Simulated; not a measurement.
## Magnetic state of Mn3ZnN from several starts

A self-consistent run ends on one state, which hangs on the start. Several orders of Mn3ZnN are therefore started and their energies compared.

Method: PBE; plane-wave spin-polarised DFT, collinear, PAW, self-consistent single point; PAW set soft_1.

Most raw output is cut from this account.

## (1) Starting point

Symmetry: Pm-3m, No. 221, cubic system. Conventional cell: a = 3.902 Å, b = 3.902 Å, c = 3.902 Å, α = 90.00°, β = 90.00°, γ = 90.00°. Nearest to Mn lie 2 N at 1.95 Å. Nearest to Zn lie 12 Mn at 2.76 Å. Nearest to N lie 6 Mn at 1.95 Å. Farther neighbours and most contacts between anions are not listed.

Structure file:

```cif
data_structure
_symmetry_space_group_name_H-M 'Pm-3m'
_symmetry_Int_Tables_number 221
_cell_length_a 3.9020
_cell_length_b 3.9020
_cell_length_c 3.9020
_cell_angle_alpha 90.000
_cell_angle_beta 90.000
_cell_angle_gamma 90.000
_cell_volume 59.41
loop_
_atom_site_label
_atom_site_type_symbol
_atom_site_symmetry_multiplicity
_atom_site_Wyckoff_symbol
_atom_site_fract_x
_atom_site_fract_y
_atom_site_fract_z
_atom_site_occupancy
Mn1 Mn 3 c 0.00000 0.50000 0.50000 1
Zn1 Zn 1 a 0.00000 0.00000 0.00000 1
N1 N 1 b 0.50000 0.50000 0.50000 1
```

## (2) Start 1: ferro +++

The first start has every moment pointing the same way.

input.yaml

```yaml
crystal:
  lattice:
    - [3.902, 0.0, 0.0]
    - [0.0, 3.902, 0.0]
    - [0.0, 0.0, 3.902]
  atoms:
    - { symbol: Mn, position: [0.0, 0.5, 0.5], spin: 3.5 }
    - { symbol: Mn, position: [0.5, 0.0, 0.5], spin: 3.5 }
    - { symbol: Mn, position: [0.5, 0.5, 0.0], spin: 3.5 }
    - { symbol: Zn, position: [0.0, 0.0, 0.0] }
    - { symbol: "N", position: [0.5, 0.5, 0.5] }
magnetization:
  spin_polarized: true
kpoints:
  mp_grid: { grid: [8, 8, 8] }
hamiltonian:
  xc: pbe
  pseudopotentials: { kind: paw, paw: { folder: soft_1 } }
scf:
  occupations: { method: fermi_dirac, width: 0.05 }
  lower_state_search: "off"
checkpoint:
  write: ground.run
  compress: false
  write_wavefunctions: false
  write_every: 100000
output:
  write_density: true
  write_potential: true
  elf: true
  volumetric_format: npy
```

Started as:

```bash
$ dft run input.yaml --threads 4 --pin off --max-ram 8192MiB --backend cpu --events-out ev --progress --plain --runs-dir out
```

It took 3.5 s on 4 threads of Arm Neoverse V2, shared host; peak memory 0.44 GiB.

Site moment by atom:

```
atom  site moment (μB)
 Mn1              2.23
 Mn2              2.23
 Mn3              2.23
 Zn4             -0.10
  N5             -0.10
```

The run ends ferromagnetic, with moments up to 2.23 μB.

Spin density in the ac plane at fractional y = 0.500, with atoms of Mn and N within 0.2 Å of it.

Ten even steps from '_' (-0.1 e/Å³) to '@' (4.9 e/Å³), each cell a mean:
```
__________::==**==..________
____________..::..__________
____________________________
____________________________
....______________________..
++--..__________________..==
@@++..__________________::**
##==..__________________..==
::..______________________::
____________________________
____________________________
____________......__________
__________..==++--..________
__________::##@@++..________
```
Columns run along a (3.9 Å), rows up along c (3.9 Å). Atoms in or near the plane, at fractional coordinates: Mn at (0.00, 0.50), Mn at (0.50, 0.00), N at (0.50, 0.50).

Valence density in the ac plane at fractional y = 0.500, with atoms of Mn and N within 0.2 Å of it. It is the smooth field of the valence electrons, not physical close to the nuclei.

Ten even steps from '_' (0 e/Å³) to '@' (27 e/Å³), each cell a mean:
```
__________..++##==..________
____________..::..__________
____________________________
____________________________
..________________________..
++--__________..________..==
@@++..______......______::##
##==..______....________..++
::..______________________..
____________________________
____________________________
____________....____________
__________..==++--__________
__________::##@@++..________
```
Columns run along a (3.9 Å), rows up along c (3.9 Å). Atoms in or near the plane, at fractional coordinates: Mn at (0.00, 0.50), Mn at (0.50, 0.00), N at (0.50, 0.50).

ELF in the ac plane at fractional y = 0.500, with atoms of Mn and N within 0.2 Å of it. It is the smooth field of the valence electrons, not physical close to the nuclei.

Ten even steps from '0' (0.10) to '9' (0.78), each cell a mean:
```
33212589741123
22211355421122
11111111101111
11112345432111
44114899973024
87316975894147
98417930595159
97316963794158
65215999983135
22113567642112
11111111111111
22211234311122
33212578741123
33212699841123
```
Columns run along a (3.9 Å), rows up along c (3.9 Å). Atoms in or near the plane, at fractional coordinates: Mn at (0.00, 0.50), Mn at (0.50, 0.00), N at (0.50, 0.50).

## (3) Start 2: antiferro q=(0,0,1/2) +−+−+−

Wavevectors q are in fractions of the reciprocal vectors of the first cell as typed.

Now an order with opposed moments, at the same cutoff and smearing.

This order needs a doubled cell of 10 atoms.

input.yaml, the sections that differ from step 2:

```yaml
crystal:
  lattice:
    - [3.902, 0.0, 0.0]
    - [0.0, 3.902, 0.0]
    - [0.0, 0.0, 7.804]
  atoms:
    - { symbol: Mn, position: [0.0, 0.5, 0.25], spin: 3.5 }
    - { symbol: Mn, position: [0.0, 0.5, 0.75], spin: -3.5 }
    - { symbol: Mn, position: [0.5, 0.0, 0.25], spin: 3.5 }
    - { symbol: Mn, position: [0.5, 0.0, 0.75], spin: -3.5 }
    - { symbol: Mn, position: [0.5, 0.5, 0.0], spin: 3.5 }
    - { symbol: Mn, position: [0.5, 0.5, 0.5], spin: -3.5 }
    - { symbol: Zn, position: [0.0, 0.0, 0.0] }
    - { symbol: Zn, position: [0.0, 0.0, 0.5] }
    - { symbol: "N", position: [0.5, 0.5, 0.25] }
    - { symbol: "N", position: [0.5, 0.5, 0.75] }
kpoints:
  mp_grid: { grid: [8, 8, 4] }
# magnetization, hamiltonian, scf, checkpoint: as in step 2
# output: removed
```

Wall time 24 s (4 threads); peak memory 0.83 GiB.

Site moment by atom:

```csv
atom,site moment (μB)
Mn1,2.45
Mn2,-2.45
Mn3,2.45
Mn4,-2.45
Mn5,2.04
Mn6,-2.04
Zn7,-0.03
Zn8,0.03
N9,-0.06
N10,0.06
```

The run ends antiferromagnetic, with moments up to 2.45 μB, 21.6 meV an atom below the first run in free energy.

## (4) Run 3 (antiferro q=(0,0,1/2) +−−++−)

A self-consistent run from these starting moments shows which magnetic state they lead to.

This order needs a doubled cell of 10 atoms.

Changes to input.yaml since step 3:

```diff
@@ -8,4 +8,4 @@
     - { symbol: Mn, position: [0.0, 0.5, 0.75], spin: -3.5 }
-    - { symbol: Mn, position: [0.5, 0.0, 0.25], spin: 3.5 }
-    - { symbol: Mn, position: [0.5, 0.0, 0.75], spin: -3.5 }
+    - { symbol: Mn, position: [0.5, 0.0, 0.25], spin: -3.5 }
+    - { symbol: Mn, position: [0.5, 0.0, 0.75], spin: 3.5 }
     - { symbol: Mn, position: [0.5, 0.5, 0.0], spin: 3.5 }
```

It took 19 s on 4 threads; peak memory 0.83 GiB.

Site moment by atom:

```csv
atom,site moment (μB)
Mn1,2.43
Mn2,-2.43
Mn3,-2.43
Mn4,2.43
Mn5,1.76
Mn6,-1.76
Zn7,-0.03
Zn8,0.03
N9,0.00
N10,0.00
```

The run ends antiferromagnetic, with moments up to 2.43 μB, 49.4 meV an atom below the first run in free energy.

## (5) Start 4: antiferro q=(1/2,1/2,1/2) +−+−+−

The cell is doubled to 10 atoms to hold this order.

This run holds the same structure in another cell (a 3.902 → 7.804 Å, b 3.902 → 5.518 Å, c 7.804 → 5.518 Å, α 90.0 → 60.0°, β 90.0 → 45.0°, γ 90.0 → 45.0°).

input.yaml, the sections that differ from step 4:

```yaml
crystal:
  lattice:
    - [7.804, 0.0, 0.0]
    - [3.902, 3.902, 0.0]
    - [3.902, 0.0, 3.902]
  atoms:
    - { symbol: Mn, position: [0.5, 0.5, 0.5], spin: 3.5 }
    - { symbol: Mn, position: [0.0, 0.5, 0.5], spin: -3.5 }
    - { symbol: Mn, position: [0.0, 0.0, 0.5], spin: 3.5 }
    - { symbol: Mn, position: [0.5, 0.0, 0.5], spin: -3.5 }
    - { symbol: Mn, position: [0.0, 0.5, 0.0], spin: 3.5 }
    - { symbol: Mn, position: [0.5, 0.5, 0.0], spin: -3.5 }
    - { symbol: Zn, position: [0.0, 0.0, 0.0] }
    - { symbol: Zn, position: [0.5, 0.0, 0.0] }
    - { symbol: "N", position: [0.75, 0.5, 0.5] }
    - { symbol: "N", position: [0.25, 0.5, 0.5] }
kpoints:
  mp_grid: { grid: [4, 8, 8] }
# magnetization, hamiltonian, scf, checkpoint: as in step 4
```

Run time: 7.2 s. Hardware: 4 threads; peak memory 0.86 GiB.

The run ends antiferromagnetic, with moments up to 2.08 μB, 19.8 meV an atom below the first run in free energy.

## (6) Start 5: antiferro q=(0,1/2,1/2) +−+−+−

This order needs a doubled cell of 10 atoms.

This run holds the same structure in another cell (a 7.804 → 3.902 Å, b 5.518 → 7.804 Å, α 60.0 → 45.0°, β 45.0 → 90.0°, γ 45.0 → 90.0°).

input.yaml, the sections that differ from step 5:

```yaml
crystal:
  lattice:
    - [3.902, 0.0, 0.0]
    - [0.0, 7.804, 0.0]
    - [0.0, 3.902, 3.902]
  atoms:
    - { symbol: Mn, position: [0.0, 0.0, 0.5], spin: 3.5 }
    - { symbol: Mn, position: [0.0, 0.5, 0.5], spin: -3.5 }
    - { symbol: Mn, position: [0.5, 0.75, 0.5], spin: 3.5 }
    - { symbol: Mn, position: [0.5, 0.25, 0.5], spin: -3.5 }
    - { symbol: Mn, position: [0.5, 0.25, 0.0], spin: 3.5 }
    - { symbol: Mn, position: [0.5, 0.75, 0.0], spin: -3.5 }
    - { symbol: Zn, position: [0.0, 0.0, 0.0] }
    - { symbol: Zn, position: [0.0, 0.5, 0.0] }
    - { symbol: "N", position: [0.5, 0.0, 0.5] }
    - { symbol: "N", position: [0.5, 0.5, 0.5] }
kpoints:
  mp_grid: { grid: [8, 4, 8] }
# magnetization, hamiltonian, scf, checkpoint: as in step 5
```

The job ended after 28 s (4 threads; peak memory 1 GiB; 1.8 min of CPU time).

The run ends antiferromagnetic, with moments up to 2.46 μB, 38.1 meV an atom below the first run in free energy.

## (7) Start 6: ferri ++−

input.yaml, the sections that differ from step 6:

```yaml
crystal:
  lattice:
    - [3.902, 0.0, 0.0]
    - [0.0, 3.902, 0.0]
    - [0.0, 0.0, 3.902]
  atoms:
    - { symbol: Mn, position: [0.0, 0.5, 0.5], spin: 3.5 }
    - { symbol: Mn, position: [0.5, 0.0, 0.5], spin: 3.5 }
    - { symbol: Mn, position: [0.5, 0.5, 0.0], spin: -3.5 }
    - { symbol: Zn, position: [0.0, 0.0, 0.0] }
    - { symbol: "N", position: [0.5, 0.5, 0.5] }
kpoints:
  mp_grid: { grid: [8, 8, 8] }
# magnetization, hamiltonian, scf, checkpoint: as in step 6
```

The job ended after 10 s (4 threads; peak memory 0.56 GiB; 39 s of CPU time).

The run ends ferrimagnetic, with moments up to 2.52 μB, 27.1 meV an atom below the first run in free energy.

## (8) Ranking

Lowest of the starts tried; no proof of the ground state. Ranking, by row:

```
                     typed order        final state  order kept  energy over the lowest (meV an atom)  energy (meV a magnetic atom)  largest moment (μB)  net moment (μB a cell)  atoms
    antiferro q=(0,0,1/2) +--++-  antiferromagnetic         yes                                     0                             0                2.426                       0     10
  antiferro q=(0,1/2,1/2) +-+-+-  antiferromagnetic         yes                                 11.21                         18.69                2.459                       0     10
                       ferri ++-      ferrimagnetic         yes                                 22.21                         37.02                2.524                   0.987      5
    antiferro q=(0,0,1/2) +-+-+-  antiferromagnetic         yes                                 27.71                         46.18                2.453                       0     10
antiferro q=(1/2,1/2,1/2) +-+-+-  antiferromagnetic         yes                                 29.59                         49.31                2.076                       0     10
                       ferro +++      ferromagnetic         yes                                 49.35                         82.25                2.231                   7.444      5
```

## (9) Outcome

| Item | Value |
| --- | --- |
| lowest state found | antiferromagnetic (typed antiferro q=(0,0,1/2) +−−++−) |
| largest site moment in that state | 2.43 μB |
| net moment a cell in that state | 0 μB |
| next state | antiferromagnetic, 18.7 meV a magnetic atom higher |

**Reading.** Of the runs that finished, the antiferromagnetic state from the start «antiferro q=(0,0,1/2) +−−++−» lies lowest, with moments up to 2.43 μB, 19 meV a magnetic atom below the next, another antiferromagnetic state. The moment on Mn3 and its copies runs from 1.76 to 2.52 μB over the orders, so it hangs on the order, and a model of rigid spins is rough.

Caveats: Only free energies at a smearing of 0.05 eV are compared; with states at the Fermi level the differences shift at zero width. Only 6 distinct end states were reached, which is no proof of the ground state: further patterns and wavevectors are not in the ranking. The cell is a database entry; whether it is the phase that this substance takes at low temperature was not checked, so the results belong to this structure alone. The program's own search for lower states was off in the run that this rests on.

[Logs and program files are shortened in this print: banners, set-up blocks, solver, clock and traceback lines can be left out without a mark of their own.]

[Logs are printed without paths, hosts, clocks, repeated set-up lines and the standing remarks that a program may print on its own settings, such as how far it seeks lower states.]

[Hosts, paths, dates, database ids (printed as entryN), source tags and the programs' standing remarks are cut or masked in the printed files.]

[Where a cell is said to come from a database of computed structures, the database is the Materials Project.]
